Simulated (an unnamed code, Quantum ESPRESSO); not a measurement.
## KCl (Sylvite): vibrational entropy S against temperature, fitted and tested on a withheld row

System: KCl (Sylvite), 1 K and 1 Cl in the cell, space group Fm-3m. Cell as run: a = 4.511, b = 4.511, c = 4.511 Å, angles 60.0, 60.0, 60.0°, 2 atoms.

Method: DFT PBE, scalar-relativistic, plane waves, PseudoDojo norm-conserving pseudopotentials (Quantum ESPRESSO 7.5). Settings shared by all rows: cutoff 74 Ry, 6×6×6 k-mesh, fixed occupations, 2×2×2 q-mesh, acoustic sum rule “simple”, DOS mesh 12×12×12. These are harmonic frequencies at zero temperature: anharmonic shifts and linewidths and thermal expansion are left out. The cutoff lies under the value recommended for these files.

Harmonic thermodynamic functions per atom, summed over the density of states scaled to three modes an atom; melting is ignored.

Results; the value marked ? is withheld:

```tsv
temperature (K)	vibrational entropy S (J/mol-atom/K)
0	0.00
50	6.27
100	17.88
200	33.35
300	43.10
400	50.15
500	55.66
600	60.17
700	?
800	67.31
900	70.24
1000	72.86
```

**Question.** Fit the rows given and predict the vibrational entropy S at temperature = 700 K.

**Law.** At high temperature the harmonic entropy is S = 3R [ln(T/θ₀) + 1] + b/T², with kθ₀ the geometric mean of ħω, so S − 3R ln T is a straight line in 1/T² (3R = 24.943 J/(mol K), T in K). Only rows from 300 K up are used. In symbols, S − 3R ln T = c0 + c1 (10⁴/T²), with vibrational entropy S in J/mol-atom/K.

**Fit.** Least squares on 7 rows: the means are 0.0399084 for 10⁴/T² and -99.3598 for S − 3R ln T; the sums about the means are Sxx = 0.00797109 and Sxy = 0.0213667. So c1 = Sxy/Sxx = 2.6805 and c0 = -99.3598 − c1 × 0.0399084 = -99.4668.

```tsv
temperature (K)	10⁴/T²	S − 3R ln T	computed	fit	computed − fit
300	0.11111	-99.1717	43.10	43.103	-0.003
400	0.0625	-99.2975	50.15	50.148	0.002
500	0.04	-99.3535	55.66	55.654	0.006
600	0.027778	-99.3912	60.17	60.169	0.001
800	0.015625	-99.4269	67.31	67.312	-0.002
900	0.012346	-99.4349	70.24	70.241	-0.001
1000	0.01	-99.4429	72.86	72.863	-0.003
```

The intercept is 3R (1 − ln θ₀), so θ₀ = exp(1 − c0/3R) = 147 K, or 102 cm⁻¹.

**Prediction.** At temperature = 700 K, 10⁴/T² = 0.020408, the fit gives S − 3R ln T = -99.4121, so the law predicts 63.994 J/mol-atom/K. The computed value is 64.00 J/mol-atom/K, within one unit of its last digit of the prediction. The row lies between fitted rows, so this is an interpolation.

Measured cost of this study's runs, whether or not they are used above (PBE, KCl, 2 atoms, k-mesh 6×6×6, cutoff 74 Ry), on shared hosts:

| program | run | q-mesh | hardware | wall time |
| --- | --- | --- | --- | --- |
| Quantum ESPRESSO's pw.x | SCF | – | 2 MPI ranks of Intel Xeon Platinum 8488C (Sapphire Rapids) | 8.2 s |
| Quantum ESPRESSO's ph.x | phonons by linear response | 2×2×2 | 2 MPI ranks of Intel Xeon Platinum 8488C (Sapphire Rapids) | 6.9 min |
| Quantum ESPRESSO's matdyn.x | phonon density of states | 2×2×2 | 1 thread of Intel Xeon Platinum 8488C (Sapphire Rapids) | 3.7 s |

Each time is that of one step. Some steps read the files of earlier runs, which need not all be listed here.

[Host names and launcher messages were left out of these logs when they were recorded.]

[Logs are printed without paths, hosts, clocks, repeated set-up lines and the standing remarks that a program may print on its own settings, such as how far it seeks lower states.]

[Hosts, paths, dates, database ids (printed as entryN), source tags and the programs' standing remarks are cut or masked in the printed files.]
